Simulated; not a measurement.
# Ga: valence-band photoemission, part 3 of 3

Aim: the valence spectrum of Ga from He I to hard X-rays, and which orbitals make each feature.

DFT, PBE, plane-wave PAW, default files, scalar-relativistic (the session's first sound run).

So far. Step 5 (With PBEsol): Of the bands kept, 4 cross the Fermi level on this path. Step 7 (Another volume): Of the bands kept, 4 cross the Fermi level on this path.

### Step 8. Other settings: scf.convergence.dr2_threshold = 1e-11

This step: DFT, PBE, plane-wave PAW, default files, scalar-relativistic; changed: scf.convergence.dr2_threshold = 1e-11.

Some settings are changed to see whether the read-outs move.

The input, input.yaml:

```yaml
crystal:
  lattice:
    - [2.2615, -3.8305, 0.0]
    - [2.2615, 3.8305, 0.0]
    - [0.0, 0.0, 4.524]
  atoms:
    - { symbol: Ga, position: [0.3451, 0.6549, 0.419] }
    - { symbol: Ga, position: [0.1549, 0.8451, 0.919] }
    - { symbol: Ga, position: [0.6549, 0.3451, 0.581] }
    - { symbol: Ga, position: [0.8451, 0.1549, 0.081] }
kpoints:
  mp_grid: { grid: [10, 10, 8] }
scf:
  occupations: { method: fermi_dirac, width: 0.05 }
  n_extra_bands: 12
  convergence: { dr2_threshold: 1.0e-11 }
hamiltonian:
  xc: pbe
  pseudopotentials: { kind: paw }
output:
  forces: true
  stress: true
  dos:
    projected: true
    de: 0.05
    e_range: [-30, 12]
    nscf_kmesh: { grid: [16, 16, 14] }
```

Launch:

```
$ dft run input.yaml --threads 2 --pin off --max-ram 4096MiB --backend cpu --events-out ev --progress --plain --runs-dir out
```

Run time: 37 s. Hardware: 2 threads of Arm Neoverse V2, shared host; peak memory 0.92 GiB.

Numbers from this step:

```yaml
free_energy: -15132.0594 eV
energy_at_zero_smearing: -15132.0551 eV
smearing_term_ts: 0.008541 eV
fermi_energy: 9.018 eV
pressure: 1.889 GPa
share_of_occupied_states_in_no_projected_shell: 0.0013 of the occupied states in the window
dos_at_the_fermi_level: 0.6659 states/eV/cell
```

Maxima picked by a test of local sharpness, so broad peaks and shoulders can be missing; peaks within 0.45 eV of a curve's cut are left out. Valence peaks, by row:

```csv
photon energy (eV),binding energy (eV),height (% of the maximum within 13 eV),main shell,its share (%)
21.2,6.95,29.8,Ga 4p,97.09
21.2,5.25,37.8,Ga 4p,97.62
21.2,1.3,100,Ga 4p,99.61
100,14.85,2790,Ga 3d,99.99
400,14.85,2789,Ga 3d,99.98
400,3.1,8.905,Ga 3d,40.35
400,1.35,9.629,Ga 4p,50.69
1487,14.85,2777,Ga 3d,99.89
1487,9.1,31.84,Ga 4s,49.22
1487,7,34.2,Ga 4s,60.86
1487,5.3,34.72,Ga 4s,62.07
1487,3.1,31.24,Ga 4s,49.61
1487,1.35,34.38,Ga 4p,63.49
5415,14.85,1149,Ga 3d,99.17
5415,7,94.97,Ga 4s,85.72
5415,5.25,100,Ga 4s,84.3
5415,3.15,82.65,Ga 4s,74.01
5415,1.4,74.74,Ga 4s,49.72
```

Spectra as before, but with a recipe of its own (widths, and in some runs the light), which changes peak heights and what is resolved: Gaussian 0.2 eV, Lorentzian 0.2 eV plus 0.03 times the binding energy, unpolarised light, analyser at 60°, Fermi edge at 77 K; some photon energies differ too.

The free energy moves by 0.0 meV an atom against the base run, the DOS at the Fermi level from 0.67 to 0.67 states/eV.

### Step 9. Other settings

This step: DFT, PBE, plane-wave PAW, default files, scalar-relativistic; changed: scf.mixing.algorithm = "anderson", scf.mixing.beta = 0.5, scf.algorithm = "density_mixing", scf.occupations.method = "methfessel_paxton", scf.occupations.width = 0.001.

input.yaml: that of step 8 with these lines changed.

```diff
@@ -13,5 +13,6 @@
 scf:
-  occupations: { method: fermi_dirac, width: 0.05 }
+  occupations: { method: methfessel_paxton, width: 0.001 }
   n_extra_bands: 12
-  convergence: { dr2_threshold: 1.0e-11 }
+  mixing: { algorithm: anderson, beta: 0.5 }
+  algorithm: density_mixing
 hamiltonian:
```

Run time: 35 s. Hardware: 2 threads; peak memory 0.92 GiB; 69 s of CPU time.

This step gave:

- free energy: -15132.0550 eV
- Fermi energy: 9.023 eV
- pressure: 1.882 GPa
- DOS at the Fermi level: 0.6728 states/eV/cell

The DOS has structure finer than the step of the table below, so its rows give means over 1 eV, whole bins alone (the curve runs from -16.7 to 8.12 eV). Peaks (eV: height): total -15.1: 87.6, -14.8: 73.9; Ga 4p -1.3: 1.92, 3.8: 1.57, 5.0: 1.65, 6.3: 1.59; Ga 4s -7.2: 0.647, -5.5: 0.627, -3.3: 0.482, 1.1: 0.801; Ga 3d -15.1: 87.2, -14.8: 73.6.

DOS against E, zero at the Fermi level; means over each step; values in states/eV/cell:

```csv
E (eV),total,Ga 4p,Ga 4s,Ga 3d
-16,0,0,0,0
-15,39.7,0.107,0.0589,39.5
-14,0.341,5.0e-4,1.5e-4,0.341
-13,0,0,0,0
-12,0,0,0,0
-11,0.133,0.0268,0.105,2.0e-4
-10,0.560,0.209,0.344,0.00268
-9,0.844,0.374,0.458,0.00750
-8,0.874,0.400,0.460,0.00959
-7,1.08,0.481,0.580,0.0128
-6,1.04,0.501,0.520,0.0105
-5,1.24,0.617,0.604,0.0117
-4,0.973,0.523,0.437,0.00892
-3,1.36,0.945,0.398,0.0101
-2,1.58,1.29,0.274,0.0108
-1,1.82,1.58,0.218,0.0124
0,0.858,0.693,0.146,0.00634
1,1.86,1.20,0.586,0.0118
2,1.63,1.12,0.432,0.00904
3,1.88,1.35,0.409,0.00916
4,1.95,1.44,0.336,0.00800
5,2.11,1.56,0.317,0.00713
6,2.03,1.44,0.274,0.00512
7,1.96,1.32,0.233,0.00369
```

Simulated valence spectra by photon energy, shown to 13 eV, since a deeper line would dwarf them at some energies; the 100 % can be that line's tail at the edge; this run's widths, added to any smearing of the DOS itself: Gaussian 0.45 eV, Lorentzian 0.05 eV. Intensity against binding energy, zero at the Fermi level; values in % of the maximum within 13 eV:

```csv
binding energy (eV),21.2 eV,60 eV,1486.7 eV,5950 eV
-1.0,0.462,1.11,0.802,0.426
-0.5,1.29,1.73,1.70,1.05
0.0,22.7,16.5,24.5,16.9
0.5,64.5,40.2,64.7,42.8
1.0,91.6,52.5,88.4,56.7
1.5,95.7,59.5,96.4,64.3
2.0,72.5,56.2,82.1,59.7
2.5,60.1,59.7,78.8,62.4
3.0,56.5,73.5,88.5,76.1
3.5,40.3,68.2,75.9,69.5
4.0,30.0,70.4,72.4,70.8
4.5,32.8,90.3,90.1,90.7
5.0,36.4,97.9,98.2,98.5
5.5,36.6,97.8,98.1,98.1
6.0,30.8,88.2,87.0,87.7
6.5,25.0,80.4,77.4,78.8
7.0,29.9,99.8,95.3,97.6
7.5,25.6,85.3,81.0,82.5
8.0,23.8,77.1,73.4,74.3
8.5,23.1,76.1,72.2,73.1
9.0,22.3,77.0,72.4,73.8
9.5,18.1,69.5,64.0,65.7
10.0,12.6,59.1,52.3,54.1
10.5,6.70,48.7,39.9,41.6
11.0,1.34,25.6,16.3,14.3
11.5,-,17.4,6.68,1.39
12.0,-,23.3,8.52,1.09
12.5,-,34.3,12.4,1.30
```

Maxima picked by a test of local sharpness, so broad peaks and shoulders can be missing; peaks within 0.45 eV of a curve's cut are left out. Valence peaks, by row:

```csv
photon energy (eV),binding energy (eV),height (% of the maximum within 13 eV),main shell,its share (%)
21.2,6.95,29.97,Ga 4p,97.18
21.2,5.3,37.57,Ga 4p,97.74
21.2,1.3,100,Ga 4p,99.65
60,14.85,31830,Ga 3d,99.96
60,8.8,77.43,Ga 4s,82.97
60,7,100,Ga 4s,84.73
60,5.3,99.49,Ga 4s,85.32
60,3.15,75.79,Ga 4s,79.36
60,1.45,59.58,Ga 4s,60.26
1487,14.85,11309,Ga 3d,99.86
1487,8.75,73.23,Ga 4s,75.24
1487,7,95.53,Ga 4s,76.11
1487,5.3,100,Ga 4s,72.84
1487,3.1,89.35,Ga 4s,57.29
1487,1.35,98.08,Ga 4p,66.16
5950,14.85,968.3,Ga 3d,98.46
5950,8.8,74.3,Ga 4s,91.5
5950,7,97.81,Ga 4s,91.66
5950,5.25,100,Ga 4s,89.85
5950,3.15,78.2,Ga 4s,81.39
5950,1.45,64.43,Ga 4s,58.96
```

Spectra as before, but with a recipe of its own (widths, and in some runs the light), which changes peak heights and what is resolved: Gaussian 0.45 eV, Lorentzian 0.05 eV plus 0 times the binding energy, linear light, analyser at 0°, Fermi edge at 20 K; some photon energies differ too.

The two runs compared:

```csv
quantity,this run,base run,difference
DOS at the Fermi level (states/eV/cell),0.6728,0.6659,0.00690
```

The free energy moves by 1.1 meV an atom against the base run, the DOS at the Fermi level from 0.67 to 0.67 states/eV.

### Step 10. Summary of results

* least gap on the mesh and the path: under 0.05 eV or none
* strongest listed peak within 13 eV of the zero, at 1486.7 eV: 5.2 eV binding, mostly Ga 4s
* strongest listed peak within 13 eV of the zero, at 21.2 eV: 1.3 eV binding, mostly Ga 4p
* PBE (40 s on 2 threads): no clear gap, highest Al Kα peak within 13 eV at 5.2 eV (Ga 4s)
* spin–orbit (8.7 min on 2 threads): no clear gap, highest Al Kα peak within 13 eV at 5.5 eV (Ga 4s)
* r²SCAN (75 s on 2 threads): no clear gap, highest Al Kα peak within 13 eV at 1.4 eV (Ga 4p)
* PBEsol (39 s on 2 threads): no clear gap, highest Al Kα peak within 13 eV at 1.4 eV (Ga 4p)
* volume × 0.96 (39 s on 2 threads): no clear gap, highest Al Kα peak within 13 eV at 1.4 eV (Ga 4p)
* other settings (37 s on 2 threads): no clear gap, highest Al Kα peak within 13 eV at 5.3 eV (Ga 4s)
* other settings #2 (35 s on 2 threads): no clear gap, highest Al Kα peak within 13 eV at 5.3 eV (Ga 4s)

What this shows: Ga is without a gap at the base level, and its valence spectrum changes with photon energy as the shells' cross sections do. At 21.2 eV the valence spectrum has its highest listed peaks within 10.8 eV at 1.3 eV (Ga 4p), 5.2 eV (Ga 4p) and 7.0 eV (Ga 4p). At 1486.7 eV the valence spectrum has its highest listed peaks within 13 eV at 1.4 eV (Ga 4p), 3.0 eV (Ga 4s), 5.2 eV (Ga 4s), 7.0 eV (Ga 4s) and 8.9 eV (Ga 4s), and the deeper Ga 3d line at 14.8 eV is higher still (without the spin–orbit splitting that a measurement shows). The shell named is the one with most of the intensity, cross sections included, not always the one with most states there. In the main run, from 1486.7 eV towards hard X-rays the Ga 4s share grows by 32 points, as its cross section falls more slowly with photon energy than those of the shells it gains on. At 21.2 eV the area is led by Ga 4p (99 %), at 5950 eV by Ga 3d (56 %), a shell that the model's window at 21.2 eV leaves out. Kohn–Sham levels aren't quasiparticle energies, so peak positions are approximate. Semilocal functionals underbind filled localised shells, so the Ga 3d peak should lie deeper in a measurement, and spin–orbit coupling splits d and f lines of heavy atoms. Each run has its own recipe for the spectra (widths, photon energies, in some runs the light), so peak heights and places can differ between runs for that reason too.

[Logs are printed without paths, hosts, clocks, repeated set-up lines and the standing remarks that a program may print on its own settings, such as how far it seeks lower states.]

[Hosts, paths, dates, database ids (printed as entryN), source tags and the programs' standing remarks are cut or masked in the printed files.]

[Maps of the electrostatic potential energy from the program leave out the sawtooth potential of an applied field or a dipole correction, so their vacuum need not be flat; work functions include it.]

[Peak lists hold at most the 14 tallest peaks of each spectrum; further lines can be left out.]
